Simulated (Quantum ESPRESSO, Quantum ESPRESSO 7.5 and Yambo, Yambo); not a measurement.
# A GW chain in Yambo: MoS2 (2H monolayer)

Wanted: ground state, empty states, screening and self-energy for MoS2 (2H monolayer).

Program: Quantum ESPRESSO 7.5 and Yambo 5.3.0. Level of theory: PBE and many-body steps on it, plane waves. Results are calculated unless marked as measured.

**Experimental background.**

- Gap 2.16 ± 0.02 eV: quasiparticle gap from STS, corrected for modulation broadening; scanning tunnelling spectroscopy; 5 K; monolayer (CVD-grown monolayer on epitaxial graphene) on epitaxial graphene on SiC (“Quantum-Confined Electronic States arising from Moir'e Pattern of MoS2-WSe2 Hetero-bilayers”, 2017, arxiv:1712.00116).

- Gap 2.75 eV: quasiparticle (electronic) gap from STS, without graphene; scanning tunnelling spectroscopy; 77 K; monolayer (“Slow cooling and efficient extraction of C-exciton hot carriers in MoS2 monolayer”, 2017, pmc:5227064).

- Gap 1.8 eV: direct optical gap from PL peak at about 680 nm; confocal photoluminescence; 300 K; monolayer (CVD-grown n-type single layer) (“Diverse Functionalities of Vertically Stacked Graphene/Single layer n-MoS2/SiO2/p-GaN Heterostructures”, 2017, pmc:5577265).

- Gap 2.4 eV: quasiparticle gap of monolayer from STS; scanning tunnelling spectroscopy; monolayer (CVD-grown on highly oriented pyrolytic graphite, n-type, UHV) on HOPG (“Nanoscale redox mapping at the MoS2-liquid interface”, 2021, pmc:7910562).

- Gap 1.9 eV: optical gap from PL peak energy, single layer; micro-photoluminescence, 532 nm excitation; monolayer (exfoliated pristine flake suspended over etched square in Si3N4) (“Ultraviolet-Ozone Treatment: An Effective Method for Fine-Tuning Optical and Electrical Properties of Suspended and Substrate-Supported MoS2”, 2023, pmc:10708269).

This is a selection; 32 further reports are not listed.

**1. Starting point**

The cell holds 3 atoms: 1 Mo and 2 S. Cell: a = 3.185 Å, b = 3.185 Å, c = 16.000 Å, α = 90.0°, β = 90.0°, γ = 120.0°. Vacuum lies along c.

The structure was relaxed with PBE. The runs that relaxed it are not among those shown.

**2. Ground state**

This step: Quantum ESPRESSO 7.5; DFT, PBE, plane waves, norm-conserving pseudopotentials.

The ground-state density comes first.

The input, pw.in:

```
&control
  calculation = 'scf'
  prefix = 'x'
  outdir = 'o'
  pseudo_dir = 'pseudo'
/
&system
  ibrav = 0
  nat = 3
  ntyp = 2
  ecutwfc = 72.0
  nbnd = 18
  force_symmorphic = .true.
/
&electrons
  conv_thr = 1e-10
  electron_maxstep = 80
  mixing_beta = 0.5
/
ATOMIC_SPECIES
  Mo 95.95 Mo.upf
  S 32.06 S.upf
CELL_PARAMETERS angstrom
  3.1851871491 0.0000000002 0.0000000000
  -1.5925935747 2.7584529868 0.0000000000
  0.0000000000 0.0000000000 16.0000000000
ATOMIC_POSITIONS crystal
  Mo 0.3333333333 0.6666666667 0.5000000000
  S 0.6666666667 0.3333333333 0.5976878827
  S 0.6666666667 0.3333333333 0.4023121173
K_POINTS automatic
  12 12 1 0 0 0
```

On the command line:

```bash
> OMP_NUM_THREADS=1 mpirun -n 8 pw.x -nk 8 -in pw.in > pw.out
```

The program printed:

```text
Program PWSCF v.7.5 starts

     This program is part of the open-source Quantum ESPRESSO suite
     for quantum simulation of materials; please cite
         "P. Giannozzi et al., J. Phys.:Condens. Matter 21 395502 (2009);
         "P. Giannozzi et al., J. Phys.:Condens. Matter 29 465901 (2017);
         "P. Giannozzi et al., J. Chem. Phys. 152 154105 (2020);
     in publications or presentations arising from this work. More details at
     Message from routine setup:
     using ibrav=0 with symmetry is DISCOURAGED, use correct ibrav instead

     G-vector sticks info

     bravais-lattice index     =            0
     lattice parameter (alat)  =       6.0191  a.u.
     unit-cell volume          =     948.6743 (a.u.)^3
     number of atoms/cell      =            3
     number of atomic types    =            2
     number of electrons       =        26.00
     number of Kohn-Sham states=           18
     kinetic-energy cutoff     =      72.0000  Ry
     charge density cutoff     =     288.0000  Ry
     scf convergence threshold =      1.0E-10
     mixing beta               =       0.5000
     number of iterations used =            8  plain     mixing
     Exchange-correlation= PBE
                           (   1   4   3   4   0   0   0)

     celldm(1)=   6.019131  celldm(2)=   0.000000  celldm(3)=   0.000000
     celldm(4)=   0.000000  celldm(5)=   0.000000  celldm(6)=   0.000000

     crystal axes: (cart. coord. in units of alat)
               a(1) = (   1.000000   0.000000   0.000000 )
               a(2) = (  -0.500000   0.866025   0.000000 )
               a(3) = (   0.000000   0.000000   5.023253 )

     reciprocal axes: (cart. coord. in units 2 pi/alat)
               b(1) = (  1.000000  0.577350 -0.000000 )
               b(2) = ( -0.000000  1.154701  0.000000 )
               b(3) = (  0.000000 -0.000000  0.199074 )
     Pseudo is Norm-conserving + core correction, Zval = 14.0
     Generated using ONCVPSP code by D. R. Hamann
     Using radial grid of 1640 points,  6 beta functions with:
     Pseudo is Norm-conserving + core correction, Zval =  6.0
     Generated using ONCVPSP code by D. R. Hamann
     Using radial grid of 1146 points,  6 beta functions with:
     Mo               14.00    95.95000     Mo( 1.00)
     S                 6.00    32.06000     S ( 1.00)

     12 Sym. Ops. (no inversion) found

   Cartesian axes

     site n.     atom                  positions (alat units)
         1        Mo     tau(   1) = (  -0.0000000   0.5773503   2.5116264  )
         2        S      tau(   2) = (   0.5000000   0.2886751   3.0023373  )
         3        S      tau(   3) = (   0.5000000   0.2886751   2.0209154  )

     number of k points=    19
                       cart. coord. in units 2pi/alat
        k(    1) = (   0.0000000   0.0000000   0.0000000), wk =   0.0138889
        k(    2) = (  -0.0000000   0.0962250   0.0000000), wk =   0.0833333
        k(    3) = (  -0.0000000   0.1924501   0.0000000), wk =   0.0833333
        k(    4) = (  -0.0000000   0.2886751   0.0000000), wk =   0.0833333
        k(    5) = (  -0.0000000   0.3849002   0.0000000), wk =   0.0833333
        k(    6) = (  -0.0000000   0.4811252   0.0000000), wk =   0.0833333
        k(    7) = (   0.0000000  -0.5773503   0.0000000), wk =   0.0416667
        k(    8) = (   0.0833333   0.1443376   0.0000000), wk =   0.0833333
        k(    9) = (   0.0833333   0.2405626   0.0000000), wk =   0.1666667
        k(   10) = (   0.0833333   0.3367877   0.0000000), wk =   0.1666667
     [... 7 further rows ...]
        k(   18) = (   0.2500000   0.5292377   0.0000000), wk =   0.1666667
        k(   19) = (   0.3333333   0.5773503   0.0000000), wk =   0.0277778

     Dense  grid:    78259 G-vectors     FFT dimensions: (  36,  36, 180)

     Initial potential from superposition of free atoms

     starting charge      25.9985, renormalised to      26.0000
     Starting wfcs are   18 randomized atomic wfcs

     per-process dynamical memory:    63.2 Mb

     Self-consistent Calculation

     iteration #  1     ecut=    72.00 Ry     beta= 0.50

     total energy              =    -184.69587109 Ry
     estimated scf accuracy    <       0.45780964 Ry

     iteration #  2     ecut=    72.00 Ry     beta= 0.50

     total energy              =    -184.63427781 Ry
     estimated scf accuracy    <       1.82619956 Ry

     iteration #  3     ecut=    72.00 Ry     beta= 0.50

     total energy              =    -184.89602974 Ry
     estimated scf accuracy    <       0.02980201 Ry

     iteration #  4     ecut=    72.00 Ry     beta= 0.50

     total energy              =    -184.89933184 Ry
     estimated scf accuracy    <       0.00150218 Ry

     iteration #  5     ecut=    72.00 Ry     beta= 0.50

     total energy              =    -184.89966110 Ry
     estimated scf accuracy    <       0.00010753 Ry

     iteration #  6     ecut=    72.00 Ry     beta= 0.50

     total energy              =    -184.89967228 Ry
     estimated scf accuracy    <       0.00000459 Ry

     iteration #  7     ecut=    72.00 Ry     beta= 0.50

     total energy              =    -184.89967387 Ry
     estimated scf accuracy    <       0.00000285 Ry

     iteration #  8     ecut=    72.00 Ry     beta= 0.50

     total energy              =    -184.89967438 Ry
     estimated scf accuracy    <       0.00000019 Ry

     iteration #  9     ecut=    72.00 Ry     beta= 0.50

     total energy              =    -184.89967440 Ry
     estimated scf accuracy    <       0.00000006 Ry

     iteration # 10     ecut=    72.00 Ry     beta= 0.50

     total energy              =    -184.89967440 Ry
     estimated scf accuracy    <          4.3E-09 Ry

     iteration # 11     ecut=    72.00 Ry     beta= 0.50

     total energy              =    -184.89967440 Ry
     estimated scf accuracy    <          6.3E-10 Ry

     iteration # 12     ecut=    72.00 Ry     beta= 0.50

     End of self-consistent calculation

          k = 0.0000 0.0000 0.0000 (  9735 PWs)   bands (ev):

   -60.6249 -34.7609 -34.5546 -34.5546 -13.8097 -12.5096  -5.3276  -2.3418
    -2.3418  -1.4985  -1.2395  -1.2395   0.2653   3.0177   3.0177   3.2627
     3.2627   5.6114

          k =-0.0000 0.0962 0.0000 (  9746 PWs)   bands (ev):

   -60.6225 -34.7560 -34.5799 -34.5604 -13.7079 -12.4677  -5.2111  -2.5693
    -2.2353  -1.9914  -1.4018  -0.9034   0.2130   2.8848   2.9881   3.1479
     3.1959   5.7914

          k =-0.0000 0.1925 0.0000 (  9742 PWs)   bands (ev):

   -60.6157 -34.7426 -34.6484 -34.5761 -13.4186 -12.3487  -4.9179  -3.0920
    -2.6360  -1.9382  -1.7845  -0.8120  -0.0215   2.5605   2.8317   2.8806
     3.6046   6.2089

          k =-0.0000 0.2887 0.0000 (  9784 PWs)   bands (ev):

     [... further k-points ...]

     highest occupied, lowest unoccupied level (ev):     0.2653    1.9227

!    total energy              =    -184.89967440 Ry
     estimated scf accuracy    <          1.5E-11 Ry

     The total energy is the sum of the following terms:
     one-electron contribution =    -790.89231626 Ry
     hartree contribution      =     396.98429340 Ry
     xc contribution           =     -33.33664107 Ry
     ewald contribution        =     242.34498952 Ry

     convergence has been achieved in  12 iterations

     XML data file, charge density, pseudopotentials, collected wavefunctions

=------------------------------------------------------------------------------=
   JOB DONE.
=------------------------------------------------------------------------------=
```

The job ended after 20 s (8 MPI ranks of Arm Neoverse V1, shared host; peak memory 0.8 GiB; 2.6 min of CPU time).

Numbers from this step:

| Property | Result |
| --- | --- |
| total energy | -2515.6882 eV |
| gap | 1.657 eV |
| k of the valence top | 0, 0, 0 |
| k of the conduction bottom | 0.3333, 0.3333, 0 |
| least direct gap | 1.676 eV |

The gap is indirect, with the least direct gap 0.018 eV higher.

**3. Bands along the symmetry lines**

Levels along a band path, at the cheap level, show where the edges lie and whether the meshes to come will hold them.

The input, pw.in:

```
&control
  calculation = 'bands'
  prefix = 'x'
  outdir = 'o'
  pseudo_dir = 'pseudo'
/
&system
  ibrav = 0
  nat = 3
  ntyp = 2
  ecutwfc = 72.0
  nbnd = 19
  force_symmorphic = .true.
/
&electrons
  conv_thr = 1e-9
  electron_maxstep = 80
  diago_full_acc = .true.
  diago_thr_init = 5e-6
/
ATOMIC_SPECIES
  Mo 95.95 Mo.upf
  S 32.06 S.upf
CELL_PARAMETERS angstrom
  3.1851871491 0.0000000002 0.0000000000
  -1.5925935747 2.7584529868 0.0000000000
  0.0000000000 0.0000000000 16.0000000000
ATOMIC_POSITIONS crystal
  Mo 0.3333333333 0.6666666667 0.5000000000
  S 0.6666666667 0.3333333333 0.5976878827
  S 0.6666666667 0.3333333333 0.4023121173
K_POINTS crystal
  25
  0.00000000 0.00000000 0.00000000 1
  0.06250000 0.00000000 0.00000000 1
  0.12500000 0.00000000 0.00000000 1
  0.18750000 0.00000000 0.00000000 1
  0.25000000 0.00000000 0.00000000 1
  0.31250000 0.00000000 0.00000000 1
  0.37500000 0.00000000 0.00000000 1
  0.43750000 0.00000000 0.00000000 1
  0.50000000 0.00000000 0.00000000 1
  0.47916667 0.04166667 0.00000000 1
  0.45833333 0.08333333 0.00000000 1
  0.43750000 0.12500000 0.00000000 1
  0.41666666 0.16666666 0.00000000 1
  0.39583333 0.20833333 0.00000000 1
  0.37500000 0.25000000 0.00000000 1
  0.35416666 0.29166666 0.00000000 1
  0.33333333 0.33333333 0.00000000 1
  0.29166666 0.29166666 0.00000000 1
  0.25000000 0.25000000 0.00000000 1
  0.20833333 0.20833333 0.00000000 1
  0.16666666 0.16666666 0.00000000 1
  0.12500000 0.12500000 0.00000000 1
  0.08333333 0.08333333 0.00000000 1
  0.04166667 0.04166667 0.00000000 1
  0.00000000 0.00000000 0.00000000 1
```

The program printed:

```text
[banner, memory and clock lines left out]
Program PWSCF v.7.5 starts

     Atomic positions and unit cell read from directory:
     o/x.save/

     Message from routine setup:
     using ibrav=0 with symmetry is DISCOURAGED, use correct ibrav instead

     G-vector sticks info

     bravais-lattice index     =            0
     lattice parameter (alat)  =       6.0191  a.u.
     unit-cell volume          =     948.6743 (a.u.)^3
     number of atoms/cell      =            3
     number of atomic types    =            2
     number of electrons       =        26.00
     number of Kohn-Sham states=           19
     kinetic-energy cutoff     =      72.0000  Ry
     charge density cutoff     =     288.0000  Ry
     Exchange-correlation= PBE
                           (   1   4   3   4   0   0   0)

     celldm(1)=   6.019131  celldm(2)=   0.000000  celldm(3)=   0.000000
     celldm(4)=   0.000000  celldm(5)=   0.000000  celldm(6)=   0.000000

     crystal axes: (cart. coord. in units of alat)
               a(1) = (   1.000000   0.000000   0.000000 )
               a(2) = (  -0.500000   0.866025   0.000000 )
               a(3) = (   0.000000   0.000000   5.023253 )

     reciprocal axes: (cart. coord. in units 2 pi/alat)
               b(1) = (  1.000000  0.577350 -0.000000 )
               b(2) = ( -0.000000  1.154701  0.000000 )
               b(3) = (  0.000000 -0.000000  0.199074 )
     Pseudo is Norm-conserving + core correction, Zval = 14.0
     Generated using ONCVPSP code by D. R. Hamann
     Using radial grid of 1640 points,  6 beta functions with:
     Pseudo is Norm-conserving + core correction, Zval =  6.0
     Generated using ONCVPSP code by D. R. Hamann
     Using radial grid of 1146 points,  6 beta functions with:
     Mo               14.00    95.95000     Mo( 1.00)
     S                 6.00    32.06000     S ( 1.00)

     12 Sym. Ops. (no inversion) found

   Cartesian axes

     site n.     atom                  positions (alat units)
         1        Mo     tau(   1) = (  -0.0000000   0.5773503   2.5116264  )
         2        S      tau(   2) = (   0.5000000   0.2886751   3.0023373  )
         3        S      tau(   3) = (   0.5000000   0.2886751   2.0209154  )

     number of k points=    25
                       cart. coord. in units 2pi/alat
        k(    1) = (   0.0000000   0.0000000   0.0000000), wk =   0.0800000
        k(    2) = (   0.0625000   0.0360844   0.0000000), wk =   0.0800000
        k(    3) = (   0.1250000   0.0721688   0.0000000), wk =   0.0800000
[...]
[... 13 further rows ...]
        k(   24) = (   0.0416667   0.0721688   0.0000000), wk =   0.0800000
        k(   25) = (   0.0000000   0.0000000   0.0000000), wk =   0.0800000

     Dense  grid:    78259 G-vectors     FFT dimensions: (  36,  36, 180)

     The potential is recalculated from file :
     o/x.save/charge-density

     Starting wfcs are   18 randomized atomic wfcs +    1 random wfcs

     Band Structure Calculation

     End of band structure calculation

          k = 0.0000 0.0000 0.0000 (  9735 PWs)   bands (ev):

   -60.6250 -34.7610 -34.5547 -34.5547 -13.8097 -12.5097  -5.3277  -2.3418
    -2.3418  -1.4985  -1.2395  -1.2395   0.2653   3.0177   3.0177   3.2627
     3.2627   5.6114   6.0381

          k = 0.0625 0.0361 0.0000 (  9744 PWs)   bands (ev):

   -60.6236 -34.7582 -34.5691 -34.5580 -13.7522 -12.4859  -5.2611  -2.4737
[...]
3.1963   5.7183   6.1137

          k = 0.1250 0.0722 0.0000 (  9746 PWs)   bands (ev):

[...]
3.3858   5.9766   6.3355

[...]
k = 0.0417 0.0722 0.0000 (  9735 PWs)   bands (ev):

[...]
3.1734   5.7506   6.1387

          k = 0.0000 0.0000 0.0000 (  9735 PWs)   bands (ev):

   -60.6250 -34.7610 -34.5547 -34.5547 -13.8097 -12.5097  -5.3277  -2.3418
    -2.3418  -1.4985  -1.2395  -1.2395   0.2653   3.0177   3.0177   3.2627
     3.2627   5.6114   6.0381

     XML data file, pseudopotentials, collected wavefunctions
```

Wall time 9.7 s (8 MPI ranks); peak memory 0.7 GiB; 71 s of CPU time.

This step gave:

* gap: 1.657 eV
* k of the valence top: 0, 0, 0
* k of the conduction bottom: 0.3333, 0.3333, 0
* least direct gap: 1.676 eV

The gap is 1.657 eV, as in the run before at this level.

Electronic bands along the path, in eV, zero at the top of the highest filled band:

```csv
point,band 10,band 11,band 12,band 13,band 14,band 15,band 16,band 17
Γ,-1.76,-1.50,-1.50,0.00,2.75,2.75,3.00,3.00
halfway,-2.48,-1.79,-1.32,-0.72,2.17,2.35,2.89,3.76
M,-3.16,-1.86,-0.98,-0.63,2.23,2.74,3.86,4.29
halfway,-3.12,-2.35,-1.88,-0.32,2.12,3.02,3.49,4.37
K,-3.55,-2.86,-2.15,-0.02,1.66,3.06,3.53,4.84
halfway,-3.17,-1.97,-1.04,-0.78,1.93,2.47,2.66,4.15
Γ,-1.76,-1.50,-1.50,0.00,2.75,2.75,3.00,3.00
```

(Part 1 of 3 ends here.)

[Paths, hosts, dates, memory and timing lines, banners, echoed tables and standing remarks are left out of the program output.]

[Logs are printed without paths, hosts, clocks, repeated set-up lines and the standing remarks that a program may print on its own settings, such as how far it seeks lower states.]

[Runs of the session that timed out or met a known fault of the program may be left out.]

[Hosts, paths, dates, database ids (printed as entryN), source tags and the programs' standing remarks are cut or masked in the printed files.]
